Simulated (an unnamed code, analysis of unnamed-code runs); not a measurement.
# Calculated records

## Cr2TeO6 (P4_2/mnm): a line between two O sites for an added hole

The cell holds 72 atoms: 16 Cr, 8 Te and 48 O. Its edges and angles: a = 11.139 Å, b = 11.139 Å, c = 9.120 Å, α = 65.8°, β = 65.8°, γ = 48.3°. It derives from Cr2TeO6 (space group P4_2/mnm). Nearest the centre at fractional (0.500, 0.500, 0.500): O35 at 1.26 Å, O30 at 1.32 Å, Cr15 at 1.53 Å, Cr2 at 1.56 Å, O49 at 2.45 Å, O68 at 2.45 Å, O41 at 2.45 Å, O48 at 2.45 Å. The cell carries charge +1.

| Quantity | Value |
| --- | --- |
| method | plane-wave PAW DFT, PBEsol+U; relaxation of all atoms of a supercell at fixed charge in a uniform background; PAW set soft_1 (and 3 further levels or steps) |
| program | unnamed code and analysis of the unnamed code runs 0.2.0 |
| settings of one run | cutoff 420 eV, 1×1×1 k-mesh, smearing width 0.01 eV, sites (29, 34), host order antiferromagnetic in the unit cell, high spin, PAW set soft 1, cell from the host's, relaxed in a run of its own, Hubbard terms Cr d U_eff 4 eV; O p U_eff 7 eV |
| cost | 14 runs, 5 min in all on 8 threads of Arm Neoverse V2, shared host (the runs of this entry) |
| notes | The cell carries charge +1 in a uniform background. The run is spin-polarised, with a total moment of 1.00 μB a cell (absolute 52.65). One k-point samples the zone, so gaps and level spacings can miss the band edges. A straight line need not be the lowest path, so the true barrier at this U can be lower, or higher if the ends can still break their symmetry. The magnetic order was assumed and need not be the ground state. The total moment is locked, so a carrier of the other spin direction was not tried. Limits: sampling at the zone centre alone can move energies of charged and open-shell states by tenths of an eV or more in cells of this size; gap and trapping depend on the U chosen (Cr d 4.0 eV, O p 7.0 eV); spin–orbit coupling, which can matter with heavy atoms, is left out. |
| barrier forward | 0.44 eV |
| barrier backward | 0.44 eV |
| distance of the two sites without the carrier | 2.63 Å |
| carrier at the midpoint | on one site |

On this line the hole must cross 0.44 eV to hop 2.63 Å; both ends have the same energy within 0.005 eV. At the midpoint the lowest state found keeps the carrier on one site, so the two localised curves cross in a cusp. This suggests weak coupling and a hop slower than the barrier alone implies, though U itself penalises the shared state. The start with the carrier shared left the pair of sites.

[Hosts, paths, dates, database ids (printed as entryN), source tags and the programs' standing remarks are cut or masked in the printed files.]
